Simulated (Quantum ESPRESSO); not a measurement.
# Magnetic state of Te2Mo from several starts, part 2 of 2

Aim: find out which collinear order of Te2Mo costs least.

Quantum ESPRESSO 7.5; PBEsol with U = 2 eV on Mo d (ortho-atomic projectors); plane waves with GBRV 1.5 PBEsol potentials, no spin-orbit coupling.

So far: The starting structure; Run 1 (ferro ++).

## (3) Start 2: antiferro q=(0,1/2,0) +−+−

The cell is doubled to 12 atoms to hold this order. The wavevector q is in fractions of the reciprocal vectors of the crystal's primitive cell, as the cells of these inputs are built from it; moments change sign between cells as cos(2π q·R).

Input file pw.in:

```
&CONTROL
  calculation = 'scf'
  prefix = 'pwscf'
  outdir = './tmp'
  pseudo_dir = './pseudo'
  disk_io = 'nowf'
/
&SYSTEM
  ibrav = 0
  celldm(1) = 8
  nat = 12
  ntyp = 3
  ecutwfc = 40
  ecutrho = 280
  nbnd = 68
  occupations = 'smearing'
  smearing = 'fd'
  degauss = 0.00367493
  nspin = 2
  starting_magnetization(1) = 0
  starting_magnetization(2) = 0.1429
  starting_magnetization(3) = -0.1429
/
&ELECTRONS
  conv_thr = 2.4d-08
  electron_maxstep = 150
  mixing_beta = 0.3
/
ATOMIC_SPECIES
Te    127.6000 te_pbesol_v1.uspp.F.UPF
Mo1    95.9500 mo_pbesol_v1.uspp.F.UPF
Mo2    95.9500 mo_pbesol_v1.uspp.F.UPF
CELL_PARAMETERS alat
   0.8310543064573    0.0000000000000    0.0000000000000
  -0.8310543064573    1.4394282826356    0.0000000000000
   0.0000000000000    0.0000000000000    3.3007846218838
ATOMIC_POSITIONS crystal
Te      0.3333333333    0.3333333334    0.6210000000
Te      0.3333333333    0.8333333333    0.6210000000
Te      0.6666666667    0.1666666666    0.1210000000
Te      0.6666666667    0.6666666666    0.1210000000
Te      0.3333333333    0.3333333334    0.8790000000
Te      0.3333333333    0.8333333333    0.8790000000
Te      0.6666666667    0.1666666666    0.3790000000
Te      0.6666666667    0.6666666666    0.3790000000
Mo1     0.3333333333    0.3333333334    0.2500000000
Mo2     0.3333333333    0.8333333333    0.2500000000
Mo1     0.6666666667    0.1666666666    0.7500000000
Mo2     0.6666666667    0.6666666666    0.7500000000
K_POINTS automatic
10 5 2 0 0 0
HUBBARD {ortho-atomic}
U Mo1-4d 2.0000
U Mo2-4d 2.0000
```

Started as:

```console
$ OMP_NUM_THREADS=1 mpirun -n 4 pw.x -nk 4 -in pw.in > pw.out
```

What it wrote:

```text
[banner, memory and clock lines left out]
Program PWSCF v.7.5 starts

     Message from routine setup:
     using ibrav=0 with symmetry is DISCOURAGED, use correct ibrav instead

     bravais-lattice index     =            0
     lattice parameter (alat)  =       8.0000  a.u.
     unit-cell volume          =    2021.6529 (a.u.)^3
     number of atoms/cell      =           12
     number of atomic types    =            3
     number of electrons       =       104.00
     number of Kohn-Sham states=           68
     kinetic-energy cutoff     =      40.0000  Ry
     charge density cutoff     =     280.0000  Ry
     scf convergence threshold =      2.4E-08
     mixing beta               =       0.3000
     number of iterations used =            8  plain     mixing
     Exchange-correlation= SLA  PW   PSX  PSC
                           (   1   4  10   8   0   0   0)
     Hubbard projectors: ortho-atomic
     Hubbard parameters of DFT+U (Dudarev formulation) in eV:
     U(Mo1-4d) =  2.0000
     U(Mo2-4d) =  2.0000

     Internal variables: lda_plus_u =T, lda_plus_u_kind = 0

     Internal variables: orbital_resolved =F, hub_pot_fix =F, apply_U = F

     celldm(1)=   8.000000  celldm(2)=   0.000000  celldm(3)=   0.000000
     celldm(4)=   0.000000  celldm(5)=   0.000000  celldm(6)=   0.000000

     crystal axes: (cart. coord. in units of alat)
               a(1) = (   0.831054   0.000000   0.000000 )
               a(2) = (  -0.831054   1.439428   0.000000 )
               a(3) = (   0.000000   0.000000   3.300785 )

     reciprocal axes: (cart. coord. in units 2 pi/alat)
               b(1) = (  1.203291  0.694720 -0.000000 )
               b(2) = (  0.000000  0.694720  0.000000 )
               b(3) = (  0.000000 -0.000000  0.302958 )

     PseudoPot. # 1 for Te read from file:
     te_pbesol_v1.uspp.F.UPF
     Pseudo is Ultrasoft + core correction, Zval =  6.0

     PseudoPot. # 2 for Mo read from file:
     mo_pbesol_v1.uspp.F.UPF
     Pseudo is Ultrasoft + core correction, Zval = 14.0

     PseudoPot. # 3 for Mo read from file:
     mo_pbesol_v1.uspp.F.UPF
     Pseudo is Ultrasoft + core correction, Zval = 14.0

     atomic species   valence    mass     pseudopotential
     Te                6.00   127.60000     Te( 1.00)
     Mo1              14.00    95.95000     Mo( 1.00)
     Mo2              14.00    95.95000     Mo( 1.00)

     Starting magnetic structure
     atomic species   magnetization
     Te              0.000
     Mo1             0.143
     Mo2            -0.143

      8 Sym. Ops., with inversion, found ( 6 have fractional translation)

   Cartesian axes

     site n.     atom                  positions (alat units)
         1        Te     tau(   1) = (  -0.0000000   0.4798094   2.0497873  )
         2        Te     tau(   2) = (  -0.4155272   1.1995236   2.0497873  )
         3        Te     tau(   3) = (   0.4155272   0.2399047   0.3993949  )
         4        Te     tau(   4) = (   0.0000000   0.9596189   0.3993949  )
         5        Te     tau(   5) = (  -0.0000000   0.4798094   2.9013897  )
         6        Te     tau(   6) = (  -0.4155272   1.1995236   2.9013897  )
         7        Te     tau(   7) = (   0.4155272   0.2399047   1.2509974  )
         8        Te     tau(   8) = (   0.0000000   0.9596189   1.2509974  )
         9        Mo1    tau(   9) = (  -0.0000000   0.4798094   0.8251962  )
        10        Mo2    tau(  10) = (  -0.4155272   1.1995236   0.8251962  )
        11        Mo1    tau(  11) = (   0.4155272   0.2399047   2.4755885  )
        12        Mo2    tau(  12) = (   0.0000000   0.9596189   2.4755885  )

     number of k points=    36  Fermi-Dirac smearing, width (Ry)=  0.0037
                       cart. coord. in units 2pi/alat
        k(    1) = (   0.0000000   0.0000000   0.0000000), wk =   0.0100000
        k(    2) = (   0.0000000   0.0000000  -0.1514791), wk =   0.0100000
        k(    3) = (   0.0000000   0.1389441   0.0000000), wk =   0.0200000
        k(    4) = (   0.0000000   0.1389441  -0.1514791), wk =   0.0200000
        k(    5) = (   0.0000000   0.2778881   0.0000000), wk =   0.0200000
        [... 31 further k-points ...]

     Dense  grid:   160047 G-vectors     FFT dimensions: (  36,  72, 144)

     Smooth grid:    69211 G-vectors     FFT dimensions: (  27,  54, 108)

     Generating pointlists ...
     new r_m :   0.2646 (alat units)  2.1170 (a.u.) for type    1
     new r_m :   0.2646 (alat units)  2.1170 (a.u.) for type    2
     new r_m :   0.2646 (alat units)  2.1170 (a.u.) for type    3

     Initial potential from superposition of free atoms

     starting charge     103.9945, renormalised to     104.0000

     STARTING HUBBARD OCCUPATIONS:

     =================== HUBBARD OCCUPATIONS ===================
     ------------------------ ATOM    9 ------------------------
     Tr[ns(  9)] (up, down, total) =   4.00000  0.00000  4.00000
     Atomic magnetic moment for atom   9 =   4.00000
     [... lines left out ...]
     ------------------------ ATOM   10 ------------------------
     Tr[ns( 10)] (up, down, total) =   0.00000  4.00000  4.00000
     Atomic magnetic moment for atom  10 =  -4.00000
     [... lines left out ...]
     ------------------------ ATOM   11 ------------------------
     Tr[ns( 11)] (up, down, total) =   4.00000  0.00000  4.00000
     Atomic magnetic moment for atom  11 =   4.00000
     [... lines left out ...]
     ------------------------ ATOM   12 ------------------------
     Tr[ns( 12)] (up, down, total) =   0.00000  4.00000  4.00000
     Atomic magnetic moment for atom  12 =  -4.00000
     [... lines left out ...]
     Number of occupied Hubbard levels =   16.0000

     Atomic wfc used for Hubbard projectors are orthogonalized

     Starting wfcs are   84 randomized atomic wfcs

     Self-consistent Calculation

     iteration #  1     ecut=    40.00 Ry     beta= 0.30
     Davidson diagonalization with overlap
     ethr =  1.00E-02,  avg # of iterations =  2.0

     =================== HUBBARD OCCUPATIONS ===================
     ------------------------ ATOM    9 ------------------------
     Tr[ns(  9)] (up, down, total) =   3.83172  2.09443  5.92614
     Atomic magnetic moment for atom   9 =   1.73729
     [... lines left out ...]
     ------------------------ ATOM   10 ------------------------
     Tr[ns( 10)] (up, down, total) =   2.09445  3.83171  5.92615
     Atomic magnetic moment for atom  10 =  -1.73726
     [... lines left out ...]
     ------------------------ ATOM   11 ------------------------
     Tr[ns( 11)] (up, down, total) =   3.83172  2.09443  5.92614
     Atomic magnetic moment for atom  11 =   1.73729
     [... lines left out ...]
     ------------------------ ATOM   12 ------------------------
     Tr[ns( 12)] (up, down, total) =   2.09445  3.83171  5.92615
     Atomic magnetic moment for atom  12 =  -1.73726
     [... lines left out ...]
     Number of occupied Hubbard levels =   23.7046

     total energy              =    -767.69112823 Ry
     estimated scf accuracy    <       1.75755856 Ry

     total magnetization       =     0.00 Bohr mag/cell
     absolute magnetization    =     8.03 Bohr mag/cell

     iteration #  2     ecut=    40.00 Ry     beta= 0.30
     Davidson diagonalization with overlap
     ethr =  1.69E-03,  avg # of iterations =  2.4

     negative rho (up, down):  3.816E-05 3.816E-05

     total energy              =    -768.06134885 Ry
     estimated scf accuracy    <       2.10796764 Ry

     total magnetization       =     0.00 Bohr mag/cell
     absolute magnetization    =     5.36 Bohr mag/cell

     [... further iterations left out ...]

     iteration # 19     ecut=    40.00 Ry     beta= 0.30
     Davidson diagonalization with overlap
     ethr =  2.48E-10,  avg # of iterations =  1.7

     total energy              =    -768.32507730 Ry
     estimated scf accuracy    <       0.00000018 Ry

     total magnetization       =    -0.00 Bohr mag/cell
     absolute magnetization    =     0.01 Bohr mag/cell

     iteration # 20     ecut=    40.00 Ry     beta= 0.30
     Davidson diagonalization with overlap
     ethr =  1.73E-10,  avg # of iterations =  2.0

     Magnetic moment per site  (integrated on atomic sphere of radius R)
     atom   1 (R=0.265)  charge=  3.2266  magn=  0.0001
     atom   2 (R=0.265)  charge=  3.2266  magn= -0.0001
     atom   3 (R=0.265)  charge=  3.2266  magn=  0.0001
     atom   4 (R=0.265)  charge=  3.2266  magn= -0.0001
     atom   5 (R=0.265)  charge=  3.2266  magn=  0.0001
     atom   6 (R=0.265)  charge=  3.2266  magn= -0.0001
     atom   7 (R=0.265)  charge=  3.2266  magn=  0.0001
     atom   8 (R=0.265)  charge=  3.2266  magn= -0.0001
     atom   9 (R=0.265)  charge= 11.6589  magn= -0.0014
     atom  10 (R=0.265)  charge= 11.6589  magn=  0.0014
     atom  11 (R=0.265)  charge= 11.6589  magn= -0.0014
     atom  12 (R=0.265)  charge= 11.6589  magn=  0.0014

     End of self-consistent calculation

     =================== HUBBARD OCCUPATIONS ===================
     ------------------------ ATOM    9 ------------------------
     Tr[ns(  9)] (up, down, total) =   2.63994  2.64175  5.28169
     Atomic magnetic moment for atom   9 =  -0.00181
     [... lines left out ...]
     ------------------------ ATOM   10 ------------------------
     Tr[ns( 10)] (up, down, total) =   2.64175  2.63994  5.28169
     Atomic magnetic moment for atom  10 =   0.00180
     [... lines left out ...]
     ------------------------ ATOM   11 ------------------------
     Tr[ns( 11)] (up, down, total) =   2.63994  2.64175  5.28169
     Atomic magnetic moment for atom  11 =  -0.00181
     [... lines left out ...]
     ------------------------ ATOM   12 ------------------------
     Tr[ns( 12)] (up, down, total) =   2.64175  2.63994  5.28169
     Atomic magnetic moment for atom  12 =   0.00180
     [... lines left out ...]
     Number of occupied Hubbard levels =   21.1268

     [... lines left out ...]
     the Fermi energy is    10.2473 ev

!    total energy              =    -768.32507744 Ry
     estimated scf accuracy    <       0.00000002 Ry
     smearing contrib. (-TS)   =      -0.00000891 Ry
     internal energy E=F+TS    =    -768.32506853 Ry

     The total energy is F=E-TS. E is the sum of the following terms:
     one-electron contribution =    -377.21082672 Ry
     hartree contribution      =     230.28161706 Ry
     xc contribution           =    -192.19772638 Ry
     ewald contribution        =    -429.93044431 Ry
     Hubbard energy            =       0.73231182 Ry

     total magnetization       =    -0.00 Bohr mag/cell
     absolute magnetization    =     0.01 Bohr mag/cell

     convergence has been achieved in  20 iterations
```

Elapsed: 20 min, on 4 MPI ranks of Intel Xeon at 2.50GHz (Skylake/Cascade Lake), shared host; peak memory 2 GiB.

Spin moment in the atom's sphere by atom:

| atom | spin moment in the atom's sphere (μB) |
| --- | --- |
| Te1 | 0.0001 |
| Te2 | -0.0001 |
| Te3 | 0.0001 |
| Te4 | -0.0001 |
| Te5 | 0.0001 |
| Te6 | -0.0001 |
| Te7 | 0.0001 |
| Te8 | -0.0001 |
| Mo9 | -0.0014 |
| Mo10 | 0.0014 |
| Mo11 | -0.0014 |
| Mo12 | 0.0014 |

Read from the output:

```
smearing term TS       : 1.21e-4 eV
magnetization          : 0 μB
absolute magnetization : 0.008 μB
final state            : non-magnetic
```

## (4) The states side by side

An order is kept where moments of 0.15 μB or more survive with the typed signs; meshes match where a doubled cell samples the same k points as the first cell.

Orders:

| start | final state | typed order kept | energy over the lowest (meV a seeded atom) | largest site moment (μB) | net moment (μB a cell of the first run) | mesh matched | CPU time (s) |
| --- | --- | --- | --- | --- | --- | --- | --- |
| ferro ++ | non-magnetic | no | 0 | 0 | 0 | yes | 578.7 |
| antiferro q=(0,1/2,0) +-+- | non-magnetic | no | 0 | 0.001425 | 0 | yes | 4541 |

## (5) Occupations of the corrected shells in the lowest state

Occupations of the Hubbard shells:

| block | type | shell | spin | electrons | occupation numbers |
| --- | --- | --- | --- | --- | --- |
| 5 | Mo | 4d | up | 2.641 | 0.520 0.520 0.527 0.527 0.549 |
| 5 | Mo | 4d | down | 2.641 | 0.519 0.519 0.526 0.526 0.549 |
| 6 | Mo | 4d | up | 2.641 | 0.520 0.520 0.527 0.527 0.549 |
| 6 | Mo | 4d | down | 2.641 | 0.519 0.519 0.526 0.526 0.549 |

## (6) Summary of results

```
lowest state found  : non-magnetic (from ferro ++ and antiferro q=(0,1/2,0) +-+-)
largest site moment : 0 μB
```

In words: The lowest state carries no moment, and no start kept one. This is the lowest of 2 collinear or spinless starts, no proof of the ground state.

[Logs and program files are shortened in this print: banners, set-up blocks, solver, clock and traceback lines can be left out without a mark of their own.]

[Logs are printed without paths, hosts, clocks, repeated set-up lines and the standing remarks that a program may print on its own settings, such as how far it seeks lower states.]

[Hosts, paths, dates, database ids (printed as entryN), source tags and the programs' standing remarks are cut or masked in the printed files.]

[Where a cell is said to come from a database of computed structures, the database is the Materials Project.]
